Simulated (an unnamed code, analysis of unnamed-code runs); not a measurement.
# Charge state −1 of V_B-O_N in BN (P6_3/mmc)

One charge state (−1) of a complex in BN (P6_3/mmc), run in a cell of 216 host atoms with 1 site emptied and 1 O put on a site of the host.

Program: the unnamed code. Level of theory: plane-wave PAW DFT, PBEsol; relaxation and single points of a defect supercell at fixed charge in a uniform background. Results are calculated unless marked as measured.

## 1. Set-up

The cell holds 215 atoms: 107 B, 107 N and 1 O. Cell: a = 13.011 Å, b = 13.011 Å, c = 13.322 Å, α = 90.0°, β = 90.0°, γ = 120.0°. It derives from BN (space group P6_3/mmc). Nearest the centre at fractional (0.500, 0.500, 0.375): O106 at 0.72 Å, B100 at 1.91 Å, B101 at 1.91 Å, N131 at 1.91 Å, N177 at 1.91 Å, N105 at 2.61 Å, N107 at 2.61 Å, B124 at 2.61 Å. The cell carries charge −1.

Screening for the image-charge correction: ε∞ = (4.79, 4.79, 2.73), ε0 = (6.56, 6.56, 3.17), computed on the host (DFPT, PBEsol).

The cell's shortest repeat is 13.0 Å.

The total moment is held at 1 μB.

## 2. Relaxing the atoms, PBEsol

Each atom starts 0.05 Å or so off its site in a random direction: a symmetric start keeps its symmetry, and would miss off-centre moves and Jahn–Teller distortions. Forces are taken at the zone centre alone. The cell holds 1 electron more than the neutral one, with a uniform background that keeps it neutral on the whole. The electron count is odd, so at least one spin is unpaired; this run locks the moment at 1 μB.

qm1_M1.relax_smeared/input.yaml

```yaml
crystal:
  lattice:
    - [3.756, 2.168528, 0.0]
    - [-3.756, 2.168528, 0.0]
    - [0.0, 0.0, 6.661]
  atoms:
    - { symbol: B, position: [0.0, 0.66666667, 0.25] }
    - { symbol: B, position: [0.33333333, 0.33333333, 0.25] }
    - { symbol: B, position: [0.66666667, 0.0, 0.25] }
    - { symbol: B, position: [0.0, 0.33333333, 0.75] }
    - { symbol: B, position: [0.33333333, 0.0, 0.75] }
    - { symbol: B, position: [0.66666667, 0.66666667, 0.75] }
    - { symbol: "N", position: [0.0, 0.33333333, 0.25] }
    - { symbol: "N", position: [0.33333333, 0.0, 0.25] }
    - { symbol: "N", position: [0.66666667, 0.66666667, 0.25] }
    - { symbol: "N", position: [0.0, 0.66666667, 0.75] }
    - { symbol: "N", position: [0.33333333, 0.33333333, 0.75] }
    - { symbol: "N", position: [0.66666667, 0.0, 0.75] }
  supercell: [3, 3, 2]
  defects: [{ vacancy: 101 }, { substitution: { at: 106, symbol: O } }]
total_charge: -1
basis:
  ecutwfc: 420
  xc_grid: 2
hamiltonian:
  xc: pbesol
kpoints:
  mp_grid: { grid: [1, 1, 1] }
magnetization:
  spin_polarized: true
  initial_magnetization: 1
  spin_locking: { lock_magnetization: hard }
scf:
  occupations: { method: fermi_dirac, width: 0.01 }
  max_iter: 80
output:
  forces: true
  charged_corrections:
    epsilon: [4.79, 4.79, 2.73]
    static_epsilon: [6.56, 6.56, 3.17]
    defect_position: [0.5, 0.5, 0.375]
relax:
  f_tol: 0.01
  max_steps: 80
  random_displacement: { amplitude: 0.05, seed: 7015 }
checkpoint:
  write: "../qm1_M1.relax_smeared.run"
  compress: false
  write_wavefunctions: true
  write_every: 100000
```

Command:

```sh
> dft run input.yaml --threads 12 --pin off --max-ram 56524MiB --backend cuda --events-out ev --progress --plain --runs-dir out --max-vram 78GiB
```

Numbers of over 12 decimals in the logs are rounded to 6 here.

The log of the run:

```text
[... repeated set-up lines and file paths are left out, and long positions are rounded to six places ...]
Engine: dft, aarch64-unknown-linux-gnu
Pseudopotentials: kind: paw
Pseudopotential: B, paw, valence charge 3, recommended cutoff 420 eV (normal), B.paw
Pseudopotential: N, paw, valence charge 5, recommended cutoff 420 eV (normal), N.paw
Pseudopotential: O, paw, valence charge 6, recommended cutoff 420 eV (normal), O.paw
Functional definition: PBEsol
  exchange = pbesol_x
  correlation = pbesol_c
[...]
Crystal: 215 atoms, lattice volume = 1953.136 Å³
Basis set: ecut = 420 eV, 38193 PW (Γ), exchange–correlation on 180×180×180 points (8 copies of the dense FFT grid, shifted against one another)
Bands: 647, of which v1, the nominal top of the filled ones, is band 432 counted from 1 (431 counted from 0)
Symmetry: 1 space group operations
k-points: 1
Non-local potential: B, projectors of the file, l = 0: 2, l = 1: 2, l = 2: 1
Non-local potential: N, projectors of the file, l = 0: 2, l = 1: 2, l = 2: 1
Non-local potential: O, projectors of the file, l = 0: 2, l = 1: 2, l = 2: 1
PAW form: soft (Blöchl's): semilocal exchange-correlation on the pseudo side does not see the compensation charge
PAW frozen core: B, regenerated for the run's functional, and the local potential with it (the file was generated under x = pbe(κ = 0.804, μ = 0.219515), c = pbe(β = 0.066725))
PAW frozen core: N, regenerated for the run's functional, and the local potential with it (the file was generated under x = pbe(κ = 0.804, μ = 0.219515), c = pbe(β = 0.066725))
PAW frozen core: O, regenerated for the run's functional, and the local potential with it (the file was generated under x = pbe(κ = 0.804, μ = 0.219515), c = pbe(β = 0.066725))
PAW one-centre angular grid: B, 110 points (default); XC on 64 Gauss nodes
PAW one-centre angular grid: N, 110 points (default); XC on 64 Gauss nodes
PAW one-centre angular grid: O, 110 points (default); XC on 64 Gauss nodes
Starting moments: Σ|m| = 1 μB on 215 of 215 sites
Initial wavefunctions: pseudopotential atomic-orbital guess
[...]
Functional: x = pbesol(κ = 0.804, μ = 0.123457), c = pbesol(β = 0.046)
SCF iter   1: F=—  HF=-57789.523551 eV  |F-HF|=—  |Δ(HF+E_count)|=         —  Δρ=7.18e-2 (↑7.05e-2 ↓7.18e-2)  dr2=3.93e2  dr2_m=7.23e-1  M=1.000 μB ∫|m|=1.021 μB  β_m=0.30  ethr=3.10e-3  ⟨swp⟩=6.0  Hψ=5888  notcnv=0  defer=150
preconditioner: auto → Resta (q_TF=auto, 2.381 Å⁻¹)  ε∞=3.2  [insulator: Δε(μ)=0.117 eV  Ē_g=16.695 eV  σ=0.010 eV  W_gap=0.99  n_scr=406 (ndim 8)  ℏωp=24.7 eV  f_vac=0.000  D(μ)=0.58/eV (n_scr^D=0)  ε∞_Penn≈3.2]
spin=Collinear: Resta preconditioning applied to the charge; magnetization (m = ρ↑ − ρ↓) channel mixes plain (no charge-response kernel on spin).
SCF iter   2: F=—  HF=-57700.170025 eV  |F-HF|=—  |Δ(HF+E_count)|=    8.94e1  Δρ=4.17e-2 (↑4.10e-2 ↓4.17e-2)  dr2=1.27e2  dr2_m=4.48e-1  M=1.000 μB ∫|m|=1.040 μB  β_m=0.46  ethr=3.10e-3  ⟨swp⟩=2.0  Hψ=2374  notcnv=0  defer=410
[...]
SCF iter  11: F=-57652.234879 eV  HF=-57652.234878 eV  |F-HF|=9.44e-7  |Δ(HF+E_count)|=   6.16e-6  Δρ=4.32e-6 (↑4.21e-6 ↓4.32e-6)  dr2=9.54e-7  dr2_m=1.85e-8  M=1.000 μB ∫|m|=1.129 μB  ethr=2.90e-10  ⟨swp⟩=2.0  Hψ=3850  notcnv=0
SCF 1 converged in 11 iterations: F = -57652.234879 eV  dr2 = 9.54e-7
  greatest PAW one-centre occupation: 0.866 electrons in one spin orbital (limit 2), on the O atom at site 105 (counted from 0), in its partial waves of l = 0
relax step   1: F+E_penalty+E_count = -57652.23487929 eV  Δ(F+E_penalty+E_count) = +0.000e0 eV  max|allowed force component| = 4.988e0 eV/Å  Δτ_max = 0.0000 Å  (11 SCF iters, dr2 threshold 2.50e-6 eV, accepted)
[...]
Initial density: handed on by an earlier stage of this run
Starting moments: Σ|m| = 1 μB on 215 of 215 sites; this step starts from the density that it was given
[...]
iter 1 solved again at ethr=2.74e-4 eV; its pass at ethr=3.10e-3 eV (dr2=2.36e0 eV) is discarded
SCF iter   1: F=—  HF=-57661.005981 eV  |F-HF|=—  |Δ(HF+E_count)|=         —  Δρ=6.49e-3 (↑6.43e-3 ↓6.49e-3)  dr2=2.38e0  dr2_m=1.72e-2  M=1.000 μB ∫|m|=1.130 μB  β_m=0.30  ethr=2.74e-4  ⟨swp⟩=1.5  Hψ=6094  notcnv=0  defer=342
[...]
SCF 2 converged in 7 iterations: F = -57660.367296 eV  dr2 = 6.19e-5
[...]
SCF 3 converged in 7 iterations: F = -57662.913280 eV  dr2 = 7.55e-5
[...]
SCF 4 converged in 7 iterations: F = -57663.132569 eV  dr2 = 4.51e-5
[...]
SCF 5 converged in 7 iterations: F = -57663.133666 eV  dr2 = 1.22e-7
[...]
SCF 6 converged in 7 iterations: F = -57663.141077 eV  dr2 = 4.78e-7
[...]
SCF 7 converged in 8 iterations: F = -57663.142579 eV  dr2 = 1.94e-8
[...]
SCF 8 converged in 2 iterations: F = -57663.142579 eV  dr2 = 8.01e-9
[...]
SCF converged after 2 iterations
[...]
- { symbol: B, position: [0.888996, 8.599736167780314e-5, 0.624131] }
    - { symbol: B, position: [0.666733, 0.111299, 0.874959] }
    - { symbol: B, position: [0.777818, 0.000137, 0.874968] }
    - { symbol: B, position: [0.888950, 0.222396, 0.874968] }
    - { symbol: N, position: [0.666788, 0.111213, 0.624657] }
    - { symbol: N, position: [0.777933, 0.000153, 0.624380] }
    - { symbol: N, position: [0.889018, 0.222379, 0.624838] }
    - { symbol: N, position: [0.666741, 0.222413, 0.874951] }
    - { symbol: N, position: [0.777846, 0.111292, 0.874977] }
    - { symbol: N, position: [0.888951, 0.000166, 0.874986] }
    - { symbol: B, position: [0.666327, 0.555616, 0.128239] }
    - { symbol: B, position: [0.777447, 0.444480, 0.126469] }
    - { symbol: B, position: [0.888656, 0.333339, 0.125529] }
    - { symbol: B, position: [0.663732, 0.448307, 0.374916] }
    - { symbol: B, position: [0.776196, 0.334212, 0.374959] }
    - { symbol: B, position: [0.887792, 0.555311, 0.374965] }
    - { symbol: N, position: [0.666458, 0.444400, 0.126594] }
    - { symbol: N, position: [0.777577, 0.333300, 0.125494] }
    - { symbol: N, position: [0.888669, 0.555553, 0.125753] }
    - { symbol: N, position: [0.670864, 0.559072, 0.375062] }
    - { symbol: N, position: [0.776128, 0.444727, 0.374886] }
    - { symbol: N, position: [0.887599, 0.333408, 0.375006] }
    - { symbol: B, position: [0.666617, 0.555778, 0.621519] }
    - { symbol: B, position: [0.777733, 0.444639, 0.623316] }
    - { symbol: B, position: [0.888941, 0.333494, 0.624388] }
    - { symbol: B, position: [0.666739, 0.444678, 0.874906] }
    - { symbol: B, position: [0.777845, 0.333547, 0.874940] }
    - { symbol: B, position: [0.888946, 0.555740, 0.874948] }
    - { symbol: N, position: [0.666750, 0.444566, 0.623181] }
    - { symbol: N, position: [0.777865, 0.333458, 0.624351] }
    - { symbol: N, position: [0.888952, 0.555711, 0.624030] }
    - { symbol: N, position: [0.666749, 0.555737, 0.874926] }
    - { symbol: N, position: [0.777856, 0.444630, 0.874931] }
    - { symbol: N, position: [0.888965, 0.333515, 0.874956] }
    - { symbol: B, position: [0.666475, 0.888658, 0.126544] }
    - { symbol: B, position: [0.777469, 0.777647, 0.127112] }
    - { symbol: B, position: [0.888482, 0.666649, 0.126520] }
    - { symbol: B, position: [0.666636, 0.776752, 0.375111] }
    - { symbol: B, position: [0.776638, 0.666753, 0.375083] }
    - { symbol: B, position: [0.888799, 0.888916, 0.375202] }
    - { symbol: N, position: [0.666537, 0.777798, 0.126685] }
    - { symbol: N, position: [0.777621, 0.666714, 0.126662] }
    - { symbol: N, position: [0.888778, 0.888954, 0.125719] }
    - { symbol: N, position: [0.666943, 0.890093, 0.375093] }
    - { symbol: N, position: [0.779849, 0.779965, 0.375136] }
    - { symbol: N, position: [0.889979, 0.667062, 0.375066] }
    - { symbol: B, position: [0.666764, 0.888810, 0.623312] }
    - { symbol: B, position: [0.777755, 0.777797, 0.622692] }
    - { symbol: B, position: [0.888764, 0.666806, 0.623278] }
    - { symbol: B, position: [0.666718, 0.777909, 0.874919] }
    - { symbol: B, position: [0.777808, 0.666818, 0.874948] }
    - { symbol: B, position: [0.888904, 0.889005, 0.874977] }
    - { symbol: N, position: [0.666827, 0.777951, 0.623162] }
    - { symbol: N, position: [0.777908, 0.666868, 0.623126] }
    - { symbol: N, position: [0.889067, 0.889109, 0.624158] }
    - { symbol: N, position: [0.666738, 0.889067, 0.874950] }
    - { symbol: N, position: [0.777848, 0.777948, 0.874955] }
    - { symbol: N, position: [0.888966, 0.666838, 0.874969] }
```

Wall time 15 s (1 × NVIDIA GB200 with 12 threads of Arm Neoverse V2, shared host); peak memory 2.4 GiB; 46 s of CPU time.

Relaxation path:

```
step  energy less that of the first step (eV)  largest force component (eV/Å)
   1                                   0.0000                          4.9883
   3                                 -10.6784                          2.3138
   5                                 -10.8988                          0.1478
   7                                 -10.9077                          0.0065
   8                                 -10.9077                          0.0065
```

The atoms that moved most (Å, from the sites as typed, ahead of the random displacement, the mean shift of all atoms taken out):

```
atom      dx      dy      dz  length
O106   0.000  -0.148  -0.005   0.148
B171  -0.075   0.008  -0.001   0.076
B124   0.075   0.008   0.000   0.076
B100   0.030  -0.045  -0.003   0.054
B101  -0.030  -0.044  -0.002   0.054
N131  -0.009   0.052   0.001   0.053
N177   0.009   0.052   0.001   0.053
N107  -0.044  -0.017  -0.001   0.048
```

The largest force component ends at 0.0065 eV/Å, within the tolerance of 0.01 eV/Å. The energy fell by 10.91 eV, counted from the randomly displaced start.

The atoms nearest to the centre after the run:

```
atom  distance (Å)
O106         0.873
B101         1.928
B100         1.930
N177         1.956
N131         1.957
B171         2.534
B124         2.537
N107         2.568
N105         2.570
```

## 3. Single point on the relaxed structure

This run also reports how far each state near the gap is spread, and the spin density at the nuclei.

qm1_M1.point/input.yaml

```yaml
crystal:
  checkpoint: "../qm1_M1.relax_smeared.run"
  host: checkpoint
total_charge: -1
basis:
  ecutwfc: 420
  xc_grid: 2
hamiltonian:
  xc: pbesol
kpoints:
  mp_grid: { grid: [1, 1, 1] }
magnetization:
  spin_polarized: true
  initial_magnetization: 1
  spin_locking: { lock_magnetization: hard }
scf:
  occupations: { method: fermi_dirac, width: 0.01 }
  max_iter: 80
output:
  forces: true
  eigenvalues: true
  charged_corrections:
    epsilon: [4.79, 4.79, 2.73]
    static_epsilon: [6.56, 6.56, 3.17]
    defect_position: [0.5, 0.5, 0.375]
  eigenstates: { localisation: true }
  populations: true
  efg: {}
  band_densities: [{ bands: [v1, v1] }, { bands: [c1, c1] }]
  write_density: true
  write_potential: true
  volumetric_format: npy
checkpoint:
  read: "../qm1_M1.relax_smeared.run"
  write: "../qm1_M1.point.run"
  compress: false
  write_wavefunctions: false
  write_every: 100000
```

The log of the run:

```text
crystal.checkpoint: the structure is that of <dir>, a `relax` run, at its step 8: its result, under pbesol at a charge of -1 e; 215 atoms read, 0 with a starting moment; crystal.structure_sha256 for t [...]
[...]
Crystal: 215 atoms, lattice volume = 1953.136 Å³
Basis set: ecut = 420 eV, 38193 PW (Γ), exchange–correlation on 180×180×180 points (8 copies of the dense FFT grid, shifted against one another)
Bands: 647, of which v1, the nominal top of the filled ones, is band 432 counted from 1 (431 counted from 0)
[...]
SCF iter   2: F=-57663.142579 eV  HF=-57663.142579 eV  |F-HF|=1.24e-9  |Δ(HF+E_count)|=   1.04e-9  Δρ=2.14e-7 (↑2.09e-7 ↓2.14e-7)  dr2=4.65e-9  dr2_m=6.45e-11  M=1.000 μB ∫|m|=1.136 μB  ethr=1.00e-12  [...]
SCF 1 converged in 2 iterations: F = -57663.142579 eV  dr2 = 4.65e-9
[...]
SCF converged after 2 iterations
Magnetization: 1.0000 μB (432.0000 up, 431.0000 down)
Absolute magnetization: 1.1377 μB (∫|ρ↑−ρ↓|, with the PAW one-centre terms)
[...]
spilling = 0.007070 (of n_electrons = 863.000000)
--- Band densities, each state counted as filled ---
[...]
```

It took 12 s on 1 × NVIDIA GB200 with 12 threads; peak memory 2.4 GiB; 97 s of CPU time.

States next to the filling edge at the first k-point, on the run's own zero (eigenstates.tsv). The participation number counts the atoms that a state is spread over, of 215; bands count from 0.

```
spin  band  energy (eV)  occupation  participation  largest share on  share
down   425        4.516        1.00           45.4              N104   0.04
down   426        4.543        1.00           27.9              N129   0.07
down   427        4.682        1.00           24.1               N59   0.07
down   428        5.289        1.00            8.6              N131   0.21
down   429        5.355        1.00            9.6              N177   0.21
down   430        5.527        1.00            4.9              N131   0.31
down   431        7.223        0.00            3.6              N131   0.37
down   432        8.780        0.00           67.7               B16   0.05
down   433        8.781        0.00           67.1               B18   0.04
down   434        8.781        0.00           84.2               B65   0.03
down   435        8.819        0.00           60.7              B136   0.05
  up   426        4.520        1.00           29.3              N129   0.07
  up   427        4.661        1.00           25.0               N35   0.06
  up   428        4.764        1.00            6.8              N131   0.24
  up   429        5.132        1.00            9.3              N131   0.18
  up   430        5.191        1.00           11.0              N177   0.20
  up   431        6.079        1.00            3.8              N131   0.36
  up   432        8.780        0.00           67.3               B16   0.05
  up   433        8.781        0.00           67.1               B18   0.04
  up   434        8.781        0.00           83.4               B65   0.03
  up   435        8.820        0.00           60.6              B136   0.05
  up   436        8.825        0.00           62.8              B208   0.05
```

Under PBEsol at the zone centre alone, the highest filled state is spin up, spread over 4 of 215 atoms, and the lowest empty one, 1.14 eV above it, is spin down, spread over 4 of 215 atoms.

The largest moments in the atoms' spheres: N131 0.24, N177 0.24, N178 0.02, N130 0.02, N203 0.01, N201 0.01 μB.

Contact couplings A = (2/3) μ0 ge μB gN μN ρs / (2S h), for each element's most abundant magnetic isotope:

```
atom  isotope  distance from the centre (Å)  contact spin density (e/Å³)  A (MHz)
N177      14N                          1.96                         1.79     85.6
N131      14N                          1.96                         1.79     85.6
B171      11B                          2.53                       0.0564     12.0
B124      11B                          2.54                       0.0564     12.0
N130      14N                          4.00                        0.167      8.0
N178      14N                          4.00                        0.167      8.0
N201      14N                          4.41                        0.157      7.5
N203      14N                          4.41                        0.157      7.5
B123      11B                          5.03                       0.0276      5.9
B172      11B                          5.03                       0.0276      5.9
```

From the caveats of place-levels on the PBEsol run of this state at the zone centre alone, each cut to its opening words:

- charge −1 (1 μB): its only k-point is the zone centre, where a defect's energies can be off by tenths of an eV or more
- charge −1 (1 μB): the far atoms show a dipole or second moment of the defect's charge, for which the correction takes or leaves out 0.058 eV: further moments aren't read, and [...]
- charge −1 (1 μB): flagged: stability check not made

## 4. Outcome

* charge: −1
* total moment: 1.00 μB, locked in the input
* energy gained in the first finished relaxation of this state as set up: 10.91 eV, from the randomly displaced start
* largest displacement from the ideal sites: 0.15 Å
* atoms nearest to the centre: O 0.87, B 1.93, B 1.93, N 1.96, N 1.96, B 2.53, B 2.54, N 2.57, N 2.57 Å
* highest filled state at the first k-point: spin up, spread over 4 of 215 atoms
* lowest empty state at the first k-point: 1.14 eV above it, spin down, spread over 4 of 215 atoms
* largest contact hyperfine coupling: 86 MHz (14N, N177)

In words: At charge −1 the cell relaxes by 10.91 eV from its start (a figure that depends in part on that start) in its first finished relaxation; after the last one (PBEsol) atoms stand up to 0.15 Å from the ideal sites; at the first k-point the highest filled state is spread over 4 of 215 atoms and the lowest empty one lies 1.14 eV above it. place-levels (PBEsol) holds charge −1 at 1 μB. The energy fell by 10.908 eV from the randomly displaced start; against the sites as typed, O106 ends farthest off, by 0.15 Å, once the mean shift is taken out. Against a neutral run at the same places, place-levels reads the difference in charge as narrow (1.33 Å where it is widest against the cell, wide from 1.95 Å); the carrier so read can be that of either run. What this leaves open: PBEsol makes the gap too small and tends to spread out bound carriers.

[Logs are printed without paths, hosts, clocks, repeated set-up lines and the standing remarks that a program may print on its own settings, such as how far it seeks lower states.]

[Hosts, paths, dates, database ids (printed as entryN), source tags and the programs' standing remarks are cut or masked in the printed files.]

[A defect's name tells the site on which it was built; relaxed atoms can leave that site.]

[For some hosts the program warned that the k-mesh of the response run may be too coarse for force constants and the static dielectric constant; such warnings are not shown here.]
